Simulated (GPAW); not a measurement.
An input for GPAW 26.7.0 (MoS2 (P6_3/mmc)):

```python
import json
import numpy as np
from gpaw.mpi import world
from gpaw.response.g0w0 import G0W0

gw = G0W0('full.gpw',
    filename='gw',
    kpts=[0, 2, 4],
    bands=(24, 28),
    ecut=np.float64(130.0),
    integrate_gamma='WS',
    ppa=True,
    ecut_extrapolation=True)
gw.calculate()
res = {mode: {k: v for k, v in r.items() if k != 'sigma_eskwn'}
       for mode, r in gw.all_results.items()}

if world.rank == 0:
    with open('result.json', 'w') as f:
        json.dump(res, f, default=lambda x: x.tolist())
```

The database entry behind the starting cell differs from later determinations by our own check (about 0.3 % long), so it need not match the best structure at ambient conditions.

```sh
mpirun -n 4 gpaw python run.py
```

The stored states that it reads are on a 6×6×1 mesh. Symmetry: P6_3/mmc, No. 194, hexagonal system. Conventional cell: a = 3.169 Å, b = 3.169 Å, c = 12.324 Å, α = 90.00°, β = 90.00°, γ = 120.00°. Nearest to Mo lie 6 S at 2.41 Å. Nearest to S lie 3 Mo at 2.41 Å. Farther neighbours and most contacts between anions are not listed.

**Question.** Estimate wall time and host memory on 4 MPI ranks of Arm Neoverse V2, shared host.

It took 6.7 min; on shared hardware allow 3.4 min to 13 min. Peak host memory was 1.8 GiB.

The screening grows as filled bands × empty bands × pairs of k points, times the square of the screening basis for the matrix.

[Paths, hosts, dates, memory and timing lines, banners, echoed tables and standing remarks are left out of the program output.]

[Logs are printed without paths, hosts, clocks, repeated set-up lines and the standing remarks that a program may print on its own settings, such as how far it seeks lower states.]

[Runs of the session that timed out or met a known fault of the program may be left out.]

[Hosts, paths, dates, database ids (printed as entryN), source tags and the programs' standing remarks are cut or masked in the printed files.]
